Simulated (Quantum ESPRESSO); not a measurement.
# InAs: the gap against the share of exact exchange, part 3 of 3

Aim: the gap of InAs for a series of mixing parameters, and the slope.

Quantum ESPRESSO 7.5; DFT PBE, scalar-relativistic, plane waves, PseudoDojo norm-conserving pseudopotentials, table sr-pbe-0.4.1-standard (the session's first sound run).

So far. Step 7 (Hybrid run, α = 0.2): At α = 0.2 the gap is 0.367 eV, +142 meV from α = 0.15.

The database entry behind the starting cell differs from later determinations by our own check (about 0.4 % short), so it need not match the best structure at ambient conditions.

## Step 8: Hybrid run, α = 0.25

Level of this step: DFT HSE-type hybrid, scalar-relativistic, plane waves, PseudoDojo norm-conserving pseudopotentials, table sr-pbe-0.4.1-standard (Quantum ESPRESSO).

The geometry of step 7 again, with the exact exchange changed.

scf.in

```
 &control
    calculation='scf',
    prefix='x',
    outdir='./tmp',
    pseudo_dir='./pseudo',
    tprnfor=.false.,
    tstress=.false.,
 /
 &system
    ibrav=0,
    nat=2,
    ntyp=2,
    ecutwfc=84.0,
    input_dft='hse',
    occupations='smearing',
    smearing='gaussian',
    degauss=0.001,
    nqx1=3,
    nqx2=3,
    nqx3=3,
    ecutfock=126,
    exx_fraction=0.25,
 /
 &electrons
    conv_thr=1.0d-08,
    mixing_beta=0.7,
    electron_maxstep=100,
 /
ATOMIC_SPECIES
 In    114.8180  In.upf
 As     74.9216  As.upf
CELL_PARAMETERS angstrom
     0.000000000    3.018000000    3.018000000
     3.018000000    0.000000000    3.018000000
     3.018000000    3.018000000    0.000000000
ATOMIC_POSITIONS crystal
 In     0.000000000   0.000000000   0.000000000
 As     0.750000000   0.750000000   0.750000000
K_POINTS automatic
 6 6 6 0 0 0
```

On the command line:

```
$ OMP_NUM_THREADS=1 mpirun -n 4 pw.x -nk 4 -in scf.in > scf.out
```

Output:

```text
[banner, memory and clock lines left out]
Program PWSCF v.7.5

     IMPORTANT: XC functional enforced from input :
     Exchange-correlation= HSE
                           (   1   4  12   4   0   0   0)
     EXX-fraction              =        0.25
     Any further DFT definition will be discarded
     Please, verify this is what you really want

     EXX fraction changed:   0.25
     Message from routine setup :
[...]
convergence has been achieved in   2 iterations

     Using ACE for calculation of exact exchange
     ACE projected onto    18 (nbndproj) and applied to    18 (nbnd) bands

!!   total energy              =    -331.99995362 Ry
     Harris-Foulkes estimate   =    -331.99995362 Ry
     est. exchange err (dexx)  =          6.5E-09 Ry
     - averaged Fock potential =      12.30147910 Ry
     + Fock energy (ACE)       =      -6.15074582 Ry

     EXX self-consistency reached

     XML data file, charge density, pseudopotentials, collected wavefunctions
[key lines of the parts left out:]
the Fermi energy is     7.7921 ev
```

The job ended after 2.1 min (4 MPI ranks of Arm Neoverse V2, shared host; peak memory 1.5 GiB).

At α = 0.25 the gap is 0.514 eV, +147 meV from α = 0.2.

## Step 9: Hybrid run, α = 0.3

The geometry of step 8 again, with the exact exchange changed.

Edit scf.in of step 8 so:

```diff
@@ -21,3 +21,3 @@
     ecutfock=126,
-    exx_fraction=0.25,
+    exx_fraction=0.3,
  /
```

Output:

```text
[banner, memory and clock lines left out]
Program PWSCF v.7.5

     IMPORTANT: XC functional enforced from input :
     Exchange-correlation= HSE
                           (   1   4  12   4   0   0   0)
     EXX-fraction              =        0.25
     Any further DFT definition will be discarded
     Please, verify this is what you really want

     EXX fraction changed:   0.30
     Message from routine setup :
[...]
convergence has been achieved in   1 iterations

     Using ACE for calculation of exact exchange
     ACE projected onto    18 (nbndproj) and applied to    18 (nbnd) bands

!!   total energy              =    -329.39415523 Ry
     Harris-Foulkes estimate   =    -329.39415523 Ry
     est. exchange err (dexx)  =          1.3E-09 Ry
     - averaged Fock potential =      14.74393770 Ry
     + Fock energy (ACE)       =      -7.37197359 Ry

     EXX self-consistency reached

     XML data file, charge density, pseudopotentials, collected wavefunctions
[key lines of the parts left out:]
the Fermi energy is     7.8448 ev
```

Run time: 2.5 min. Hardware: 4 MPI ranks; peak memory 1.5 GiB.

At α = 0.3 the gap is 0.666 eV, +152 meV from α = 0.25.

## Step 10: Hybrid run, α = 0.35

Against step 9, at the same geometry, the exact exchange changes.

Edit scf.in of step 9 so:

```diff
@@ -21,3 +21,3 @@
     ecutfock=126,
-    exx_fraction=0.3,
+    exx_fraction=0.35,
  /
```

Output:

```text
[banner, memory and clock lines left out]
Program PWSCF v.7.5

     IMPORTANT: XC functional enforced from input :
     Exchange-correlation= HSE
                           (   1   4  12   4   0   0   0)
     EXX-fraction              =        0.25
     Any further DFT definition will be discarded
     Please, verify this is what you really want

     EXX fraction changed:   0.35
     Message from routine setup :
[...]
convergence has been achieved in   1 iterations

     Using ACE for calculation of exact exchange
     ACE projected onto    18 (nbndproj) and applied to    18 (nbnd) bands

!!   total energy              =    -326.79104188 Ry
     Harris-Foulkes estimate   =    -326.79104189 Ry
     est. exchange err (dexx)  =          4.8E-09 Ry
     - averaged Fock potential =      17.18041506 Ry
     + Fock energy (ACE)       =      -8.59021563 Ry

     EXX self-consistency reached

     XML data file, charge density, pseudopotentials, collected wavefunctions
[key lines of the parts left out:]
the Fermi energy is     7.5330 ev
```

Elapsed: 2.5 min, on 4 MPI ranks; peak memory 1.5 GiB; 10 min of CPU time.

At α = 0.35 the gap is 0.822 eV, +156 meV from α = 0.3.

## Step 11: Hybrid run, α = 0.4

The geometry of step 10 again, with the exact exchange changed.

Edit scf.in of step 10 so:

```diff
@@ -21,3 +21,3 @@
     ecutfock=126,
-    exx_fraction=0.35,
+    exx_fraction=0.4,
  /
```

Output:

```text
[banner, memory and clock lines left out]
Program PWSCF v.7.5

     IMPORTANT: XC functional enforced from input :
     Exchange-correlation= HSE
                           (   1   4  12   4   0   0   0)
     EXX-fraction              =        0.25
     Any further DFT definition will be discarded
     Please, verify this is what you really want

     EXX fraction changed:   0.40
     Message from routine setup :
[...]
convergence has been achieved in   1 iterations

     Using ACE for calculation of exact exchange
     ACE projected onto    18 (nbndproj) and applied to    18 (nbnd) bands

!!   total energy              =    -324.19062923 Ry
     Harris-Foulkes estimate   =    -324.19062923 Ry
     est. exchange err (dexx)  =          1.0E-09 Ry
     - averaged Fock potential =      19.61094319 Ry
     + Fock energy (ACE)       =      -9.80547454 Ry

     EXX self-consistency reached

     XML data file, charge density, pseudopotentials, collected wavefunctions
[key lines of the parts left out:]
the Fermi energy is     7.5824 ev
```

The job ended after 2.9 min (4 MPI ranks; peak memory 1.5 GiB).

At α = 0.4 the gap is 0.983 eV, +160 meV from α = 0.35.

## Step 12: Hybrid run, α = 0.45

Against step 11, at the same geometry, the exact exchange changes.

Edit scf.in of step 11 so:

```diff
@@ -21,3 +21,3 @@
     ecutfock=126,
-    exx_fraction=0.4,
+    exx_fraction=0.45,
  /
```

Output:

```text
[banner, memory and clock lines left out]
Program PWSCF v.7.5

     IMPORTANT: XC functional enforced from input :
     Exchange-correlation= HSE
                           (   1   4  12   4   0   0   0)
     EXX-fraction              =        0.25
     Any further DFT definition will be discarded
     Please, verify this is what you really want

     EXX fraction changed:   0.45
     Message from routine setup :
[...]
convergence has been achieved in   1 iterations

     Using ACE for calculation of exact exchange
     ACE projected onto    18 (nbndproj) and applied to    18 (nbnd) bands

!!   total energy              =    -321.59293323 Ry
     Harris-Foulkes estimate   =    -321.59293323 Ry
     est. exchange err (dexx)  =          2.8E-09 Ry
     - averaged Fock potential =      22.03548024 Ry
     + Fock energy (ACE)       =     -11.01774635 Ry

     EXX self-consistency reached

     XML data file, charge density, pseudopotentials, collected wavefunctions
[key lines of the parts left out:]
the Fermi energy is     7.6308 ev
```

Wall time 2.9 min (4 MPI ranks); peak memory 1.5 GiB; 12 min of CPU time.

At α = 0.45 the gap is 1.147 eV, +164 meV from α = 0.4.

## Step 13: Outcome

| Property | Result |
| --- | --- |
| α = 0.1 | gap 0.087 eV |
| α = 0.15 | gap 0.225 eV |
| α = 0.2 | gap 0.367 eV |
| α = 0.25 | gap 0.514 eV |
| α = 0.3 | gap 0.666 eV |
| α = 0.35 | gap 0.822 eV |
| α = 0.4 | gap 0.983 eV |
| α = 0.45 | gap 1.147 eV |

**Reading.** The gap grows almost linearly with the share α of exact exchange: E_g = -0.23 eV + 3.03 eV · α, with a largest miss of 16 meV. The exchange is screened beyond 1/ω with ω = 0.106 per bohr, so only its short-range part is mixed in. The gap is read on the 6×6×6 mesh, with exchange summed on 3×3×3 points; an extremum off the mesh would lower it, and a coarse exchange sum shifts gap and slope. Total energies of these runs are not comparable with the semilocal one. The pseudopotentials and their core corrections were made with PBE. Spin–orbit coupling is left out.

[Launcher and loader lines and one remark on files are left out of these logs.]

[Logs are printed without paths, hosts, clocks, repeated set-up lines and the standing remarks that a program may print on its own settings, such as how far it seeks lower states.]

[Hosts, paths, dates, database ids (printed as entryN), source tags and the programs' standing remarks are cut or masked in the printed files.]
